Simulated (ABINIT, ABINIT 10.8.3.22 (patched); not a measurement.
**Ba2H3I (P-3m1): making up for missing bands**

Aim: few bands, with and without a completion of the sum over empty states, for Ba2H3I (P-3m1).

Calculated with ABINIT 10.8.3.22 (patched build); LDA and many-body steps on it, plane waves.

## Step 1: Set-up

It takes space group P-3m1 (No. 164, trigonal). Conventional cell: a = 4.536 Å, b = 4.536 Å, c = 8.120 Å, α = 90.00°, β = 90.00°, γ = 120.00°. Nearest to Ba lie 7 H at 2.64 to 3.02 Å and 3 I at 3.66 Å. H has 4 Ba at 2.64 to 2.67 Å nearest. H has 6 H at 2.87 Å and 6 Ba at 3.02 Å nearest. I has 6 Ba at 3.66 Å nearest. Farther neighbours and most contacts between anions are not listed.

The cell and positions are those that the Materials Project relaxed with its own functionals (PBE, PBE+U or r2SCAN), kept fixed. Spin-orbit coupling is left out unless a step names it.

## Step 2: Empty states on the mesh, 3×3×1 mesh, 136 bands

This step: ABINIT 10.8.3.22 (patched build); DFT, LDA, plane waves, norm-conserving pseudopotentials.

The sums over transitions need many empty states on a uniform mesh; this step solves for them.

Contents of run.abi:

```
acell 3*1.0 Angstrom
rprim 
  4.536403231722 0.000000000020 0.000000000000
  -2.268201615878 3.928640440471 0.000000000000
  0.000000000000 0.000000000000 8.119554120000
ntypat 3
znucl 56 1 53
natom 6
typat 1 1 2 2 2 3
xred 
  0.666666666667 0.333333333333 0.684719380000
  0.333333333333 0.666666666667 0.315280620000
  0.666666666667 0.333333333333 0.356100520000
  0.333333333333 0.666666666667 0.643899480000
  0.000000000000 0.000000000000 0.500000000000
  0.000000000000 0.000000000000 0.000000000000
pp_dirpath "pseudos"
pseudos "Ba.upf, H.upf, I.upf"
ecut 31
ngkpt 3 3 1
nshiftk 1
shiftk 0 0 0
kptopt 1
chksymbreak 0
iscf -2
irdden 1
istwfk *1
nband 136
nbdbuf 12
tolwfr 1e-09
nstep 60
prtvol 0
indata_prefix "in"
outdata_prefix "out"
tmpdata_prefix "tmp"
```

Launch:

```console
$ abinit run.abi > log
```

Numbers of over 12 decimals in the logs are rounded to 6 here.

Output:

```text
.Version 10.8.3.22 of ABINIT. v10.8.2 released Aug 2026.

 Symmetries : space group P-3 m 1 (#164); Bravais hP (primitive hexag.)
[... echo of the input left out ...]
== DATASET  1 ==================================================================
-   mpi_nproc: 1, omp_nthreads: -1 (-1 if OMP is not activated)

--- !DatasetInfo
iteration_state: {dtset: 1, }
dimensions: {natom: 6, nkpt: 3, mband: 136, nsppol: 1, nspinor: 1, nspden: 1, mpw: 8061, }
cutoff_energies: {ecut:  31.0, pawecutdg:  -1.0, }
[...]
1.56247    1.57665    1.58090    1.59016    1.61974    1.61974    1.63605    1.63605
   1.63635    1.65489    1.69497    1.71604    1.71609    1.73958    1.74208    1.75008
 prteigrs : prtvol=0 or 1, do not print more k-points.

== END DATASET(S) ==============================================================
================================================================================

 -outvars: echo values of variables after computation  --------
            nband         136
             nkpt           3
          spgroup         164
 [... the other variables as echoed above ...]

 Calculation completed.
```

Wall time 1.9 min (1 MPI rank of Arm Neoverse V1, shared host); peak memory 0.13 GiB.

Numbers from this step:

```yaml
gap: 2.309 eV
k_of_the_valence_top: 0, 0, 0
k_of_the_conduction_bottom: 0.3333, 0.3333, 0
least_direct_gap: 2.472 eV
k_points_computed: 3
lowest_point_of_the_top_converged_band_above_the_valence_top: 39.38 eV
```

On this mesh the gap is 2.309 eV.

The density comes from a self-consistent run that is not shown.

## Step 3: Screening, 3×3×1 mesh, 124 bands, screening to 122.5 eV

The RPA dielectric matrix is built and inverted for each q.

This step: RPA screening on LDA, plane waves, norm-conserving pseudopotentials.

Changes to run.abi since step 2:

```diff
@@ -24,10 +24,11 @@
 chksymbreak 0
-iscf -2
-irdden 1
 istwfk *1
-nband 136
-nbdbuf 12
-tolwfr 1e-09
-nstep 60
-prtvol 0
+occopt 1
+irdwfk 1
+optdriver 3
+nband 124
+ecuteps 4.5
+inclvkb 2
+awtr 1
+symchi 1
 indata_prefix "in"
```

Launch:

```console
$ abinit run.abi > log
```

Output:

```text
.Version 10.8.3.22 of ABINIT. v10.8.2 released Aug 2026.

 Symmetries : space group P-3 m 1 (#164); Bravais hP (primitive hexag.)
[... echo of the input left out ...]
== DATASET  1 ==================================================================
-   mpi_nproc: 1, omp_nthreads: -1 (-1 if OMP is not activated)

--- !DatasetInfo
iteration_state: {dtset: 1, }
dimensions: {natom: 6, nkpt: 3, mband: 124, nsppol: 1, nspinor: 1, nspden: 1, mpw: 8061, }
cutoff_energies: {ecut:  31.0, pawecutdg:  -1.0, }
electrons: {nelect:   3.00000000E+01, charge:   0.00000000E+00, occopt:   1.00000000E+00, tsmear:   1.00000000E-02, }

 SCREENING: Calculation of the susceptibility and dielectric matrices

 Based on a program developped by R.W. Godby, V. Olevano, G. Onida, and L. Reining.
 Incorporated in ABINIT by V. Olevano, G.-M. Rignanese, and M. Torrent.
.Using double precision arithmetic ; gwpc =  8

[... cell and pseudopotentials left out ...]
--------------------------------------------------------------------------------

 ==== K-mesh for the wavefunctions ====
 Number of points in the irreducible wedge :     3
[... list of points left out ...]
 Together with 12 symmetry operations and time-reversal symmetry
 yields     9 points in the full Brillouin Zone.

 ==== Q-mesh for the screening function ====
 Number of points in the irreducible wedge :     3
[... list of points left out ...]
 Together with 12 symmetry operations and time-reversal symmetry
 yields     9 points in the full Brillouin Zone.

 setmesh: FFT mesh size selected  =    25x   25x   54
          total number of points  =        33750

 vcoul_init : cutoff-mode = AUXILIARY_FUNCTION
 q-points for optical limit:   1
     1)      0.000010    0.000020    0.000030

- screening: taking advantage of time-reversal symmetry
- Maximum band index for partially occupied states nbvw = 15
- Remaining bands to be divided among processors   nbcw = 109
- Number of bands treated by each node ~109

 Number of electrons calculated from density =   30.0000; Expected =   30.0000
 average of density, n =  0.030721
 r_s =    1.9807
 omega_plasma =   16.9073 [eV]

 calculating chi0 at frequencies [eV] :
  1    0.000000E+00    0.000000E+00
  2    0.000000E+00    1.690732E+01

--------------------------------------------------------------------------------
  q-point number  1        q = ( 0.000000, 0.000000, 0.000000) [r.l.u.]
--------------------------------------------------------------------------------
[... chi0 elements left out ...]
 For q-point:  0.000010 0.000020 0.000030
  dielectric constant =   4.9531
  dielectric constant without local fields =   5.6632

  Average fulfillment of the sum rule on Im[epsilon] for q-point    1 :     86.83  [%]
[... wings left out ...]
  q-point number  2        q = ( 0.333333, 0.000000, 0.000000) [r.l.u.]
--------------------------------------------------------------------------------
[... chi0 elements left out ...]
  Average fulfillment of the sum rule on Im[epsilon] for q-point    2 :     91.09  [%]

 [... 1 further q-points ...]
```

Wall time 47 s (1 MPI rank); peak memory 0.35 GiB.

This step gave:

| Quantity | Value |
| --- | --- |
| ε∞ with local fields, on this mesh, along the program's q direction | 4.953 |
| the same without local fields | 5.663 |
| plasma frequency | 16.91 eV |
| plane waves in the screening matrix | 429 |

Local fields lower ε∞ by 13 %. On a Γ-centred mesh this coarse the value itself is usually too large, while a short band sum pulls it down.

## Step 4: 124 bands

The self-energy is evaluated for the states that the input lists, and the levels follow from it, in one-shot runs by the linearised quasiparticle equation.

This step: G0W0 on LDA, plane waves, norm-conserving pseudopotentials.

Changes to run.abi since step 3:

```diff
@@ -27,8 +27,17 @@
 irdwfk 1
-optdriver 3
+optdriver 4
 nband 124
+gwcalctyp 0
+ecutsigx 31
+symsigma 1
+nkptgw 2
+kptgw 
+  0.0000000000 0.0000000000 0.0000000000
+  0.3333333333 0.3333333333 0.0000000000
+bdgw 
+  14 18
+  14 17
 ecuteps 4.5
-inclvkb 2
-awtr 1
-symchi 1
+irdscr 1
+ppmodel 1
 indata_prefix "in"
```

Launch:

```console
$ abinit run.abi > log
```

Output:

```text
.Version 10.8.3.22 of ABINIT. v10.8.2 released Aug 2026.

 Symmetries : space group P-3 m 1 (#164); Bravais hP (primitive hexag.)
[... echo of the input left out ...]
== DATASET  1 ==================================================================
-   mpi_nproc: 1, omp_nthreads: -1 (-1 if OMP is not activated)

--- !DatasetInfo
iteration_state: {dtset: 1, }
dimensions: {natom: 6, nkpt: 3, mband: 124, nsppol: 1, nspinor: 1, nspden: 1, mpw: 8061, }
cutoff_energies: {ecut:  31.0, pawecutdg:  -1.0, }
electrons: {nelect:   3.00000000E+01, charge:   0.00000000E+00, occopt:   1.00000000E+00, tsmear:   1.00000000E-02, }

 SIGMA: Calculation of the GW corrections

 Based on a program developped by R.W. Godby, V. Olevano, G. Onida, and L. Reining.
 Incorporated in ABINIT by V. Olevano, G.-M. Rignanese, and M. Torrent.
.Using double precision arithmetic ; gwpc =  8

[... cell and pseudopotentials left out ...]
--------------------------------------------------------------------------------

 ==== K-mesh for the wavefunctions ====
 Number of points in the irreducible wedge :     3
[... list of points left out ...]
 Together with 12 symmetry operations and time-reversal symmetry
 yields     9 points in the full Brillouin Zone.

 ==== Q-mesh for screening function ====
 Number of points in the irreducible wedge :     3
[... list of points left out ...]
 Together with 12 symmetry operations and time-reversal symmetry
 yields     9 points in the full Brillouin Zone.

 vcoul_init : cutoff-mode = AUXILIARY_FUNCTION
 q-points for optical limit:   1
     1)      0.000010    0.000020    0.000030
 setmesh: FFT mesh size selected  =    40x   40x   80
          total number of points  =       128000

 Number of electrons calculated from density =   30.0000; Expected =   30.0000
 average of density, n =  0.030721
 r_s =    1.9807
 omega_plasma =   16.9073 [eV]

 === KS Band Gaps ===
  >>>> For spin  1
   Minimum direct gap =   2.4719 [eV], located at k-point      :   0.0000  0.0000  0.0000
   Fundamental gap    =   2.3089 [eV], Top of valence bands at :   0.0000  0.0000  0.0000
                                       Bottom of conduction at :   0.3333  0.3333  0.0000
 SIGMA fundamental parameters:
 PLASMON POLE MODEL  1
 number of plane-waves for SigmaX                 8055
 number of plane-waves for SigmaC and W            429
 number of plane-waves for wavefunctions          8055
 number of bands                                   124
 number of independent spin polarizations            1
 number of spinorial components                      1
 number of k-points in IBZ                           3
 number of q-points in IBZ                           3
 number of symmetry operations                      12
 number of k-points in BZ                            9
 number of q-points in BZ                            9
 number of frequencies for dSigma/dE                 9
 frequency step for dSigma/dE [eV]                0.25
 number of omega for Sigma on real axis              0
 max omega for Sigma on real axis  [eV]           0.00
 zcut for avoiding poles [eV]                     0.10

 EPSILON^-1 parameters (SCR file):
 dimension of the eps^-1 matrix on file            429
 dimension of the eps^-1 matrix used               429
 number of plane-waves for wavefunctions          8055
 number of bands                                   124
 number of q-points in IBZ                           3
 number of frequencies                               2
 number of real frequencies                          1
 number of imag frequencies                          1

 matrix elements of self-energy operator (all in [eV])

 Perturbative Calculation

--- !SelfEnergy_ee
iteration_state: {dtset: 1, }
kpoint     : [   0.000,    0.000,    0.000, ]
spin       : 1
KS_gap     :    2.472
QP_gap     :    4.007
Delta_QP_KS:    1.535
data: !SigmaeeData |
     Band     E0 <VxcDFT>   SigX SigC(E0)      Z dSigC/dE  Sig(E)    E-E0       E
       14   1.709 -10.744 -13.929   2.231   0.772  -0.295 -11.481  -0.737   0.972
       15   3.886 -10.469 -13.064   1.705   0.775  -0.291 -11.159  -0.689   3.197
       16   6.358  -8.401  -3.923  -3.447   0.819  -0.221  -7.556   0.845   7.204
       17   6.437  -9.533  -4.745  -3.527   0.813  -0.231  -8.509   1.025   7.461
       18   6.437  -9.533  -4.745  -3.527   0.813  -0.231  -8.509   1.025   7.461

--- !SelfEnergy_ee
iteration_state: {dtset: 1, }
kpoint     : [   0.333,    0.333,    0.000, ]
spin       : 1
KS_gap     :    4.127
QP_gap     :    5.807
Delta_QP_KS:    1.680
data: !SigmaeeData |
     Band     E0 <VxcDFT>   SigX SigC(E0)      Z dSigC/dE  Sig(E)    E-E0       E
       14   2.068 -10.852 -14.136   2.302   0.771  -0.297 -11.609  -0.757   1.311
       15   2.068 -10.852 -14.136   2.302   0.771  -0.297 -11.609  -0.757   1.311
       16   6.195  -8.824  -4.202  -3.489   0.815  -0.227  -7.901   0.923   7.118
       17   6.195  -8.824  -4.202  -3.489   0.815  -0.227  -7.901   0.923   7.118

== END DATASET(S) ==============================================================
================================================================================

 -outvars: echo values of variables after computation  --------
           etotal      0.0000000000E+00
            nband         124
             nkpt           3
          spgroup         164
 [... the other variables as echoed above ...]

 Calculation completed.
```

Elapsed: 38 s, on 1 MPI rank; peak memory 0.35 GiB.

Numbers from this step:

```
G0W0 gap on the points computed              : 3.921 eV
starting gap on the mesh                     : 2.309 eV
k of the valence top                         : 0, 0, 0
k of the conduction bottom                   : 0.3333, 0.3333, 0
Z at the valence top                         : 0.775
Z at the conduction bottom                   : 0.815
least direct G0W0 gap on the computed points : 4.007 eV
```

The gap on the mesh goes from 2.31 eV to 3.92 eV, a correction of +1.61 eV.

## Step 5: Screening, 3×3×1 mesh, 24 bands, screening to 122.5 eV

This step: RPA screening on LDA, plane waves, norm-conserving pseudopotentials.

Changes to run.abi since step 4:

```diff
@@ -27,17 +27,8 @@
 irdwfk 1
-optdriver 4
-nband 124
-gwcalctyp 0
-ecutsigx 31
-symsigma 1
-nkptgw 2
-kptgw 
-  0.0000000000 0.0000000000 0.0000000000
-  0.3333333333 0.3333333333 0.0000000000
-bdgw 
-  14 18
-  14 17
+optdriver 3
+nband 24
 ecuteps 4.5
-irdscr 1
-ppmodel 1
+inclvkb 2
+awtr 1
+symchi 1
 indata_prefix "in"
```

Launch:

```console
$ abinit run.abi > log
```

Output:

```text
.Version 10.8.3.22 of ABINIT. v10.8.2 released Aug 2026.

 Symmetries : space group P-3 m 1 (#164); Bravais hP (primitive hexag.)
[... echo of the input left out ...]
== DATASET  1 ==================================================================
-   mpi_nproc: 1, omp_nthreads: -1 (-1 if OMP is not activated)

--- !DatasetInfo
iteration_state: {dtset: 1, }
dimensions: {natom: 6, nkpt: 3, mband: 24, nsppol: 1, nspinor: 1, nspden: 1, mpw: 8061, }
cutoff_energies: {ecut:  31.0, pawecutdg:  -1.0, }
electrons: {nelect:   3.00000000E+01, charge:   0.00000000E+00, occopt:   1.00000000E+00, tsmear:   1.00000000E-02, }

 SCREENING: Calculation of the susceptibility and dielectric matrices

 Based on a program developped by R.W. Godby, V. Olevano, G. Onida, and L. Reining.
 Incorporated in ABINIT by V. Olevano, G.-M. Rignanese, and M. Torrent.
.Using double precision arithmetic ; gwpc =  8

[... cell and pseudopotentials left out ...]
--------------------------------------------------------------------------------

 ==== K-mesh for the wavefunctions ====
 Number of points in the irreducible wedge :     3
[... list of points left out ...]
 Together with 12 symmetry operations and time-reversal symmetry
 yields     9 points in the full Brillouin Zone.

 ==== Q-mesh for the screening function ====
 Number of points in the irreducible wedge :     3
[... list of points left out ...]
 Together with 12 symmetry operations and time-reversal symmetry
 yields     9 points in the full Brillouin Zone.

 setmesh: FFT mesh size selected  =    25x   25x   54
          total number of points  =        33750

 vcoul_init : cutoff-mode = AUXILIARY_FUNCTION
 q-points for optical limit:   1
     1)      0.000010    0.000020    0.000030

- screening: taking advantage of time-reversal symmetry
- Maximum band index for partially occupied states nbvw = 15
- Remaining bands to be divided among processors   nbcw = 9
- Number of bands treated by each node ~9

 Number of electrons calculated from density =   30.0000; Expected =   30.0000
 average of density, n =  0.030721
 r_s =    1.9807
 omega_plasma =   16.9073 [eV]

 calculating chi0 at frequencies [eV] :
  1    0.000000E+00    0.000000E+00
  2    0.000000E+00    1.690732E+01

--------------------------------------------------------------------------------
  q-point number  1        q = ( 0.000000, 0.000000, 0.000000) [r.l.u.]
--------------------------------------------------------------------------------
[... chi0 elements left out ...]
 For q-point:  0.000010 0.000020 0.000030
  dielectric constant =   4.5826
  dielectric constant without local fields =   4.9888

  Average fulfillment of the sum rule on Im[epsilon] for q-point    1 :     25.79  [%]
[... wings left out ...]
  q-point number  2        q = ( 0.333333, 0.000000, 0.000000) [r.l.u.]
--------------------------------------------------------------------------------
[... chi0 elements left out ...]
  Average fulfillment of the sum rule on Im[epsilon] for q-point    2 :     30.65  [%]

 [... 1 further q-points ...]
```

The job ended after 6.8 s (1 MPI rank; peak memory 0.19 GiB).

This step gave:

```
ε∞ with local fields, on this mesh, along the program's q direction : 4.583
the same without local fields                                       : 4.989
plasma frequency                                                    : 16.91 eV
plane waves in the screening matrix                                 : 429
```

[end of part 1 of 2]

[Paths, hosts, dates, memory and timing lines, banners, echoed tables and standing remarks are left out of the program output.]

[Logs are printed without paths, hosts, clocks, repeated set-up lines and the standing remarks that a program may print on its own settings, such as how far it seeks lower states.]

[Runs of the session that timed out or met a known fault of the program may be left out.]

[Hosts, paths, dates, database ids (printed as entryN), source tags and the programs' standing remarks are cut or masked in the printed files.]

[G0W0 gaps are taken among the corrected bands and points alone; a level outside them can change the order at an edge.]

[Where the unnamed code stands beside ABINIT at settings called matched, ABINIT's density can come from a denser mesh and the files from another edition; pairs whose starting gaps differed by over 0.03 eV were left out, so agreement reads better than it is.]
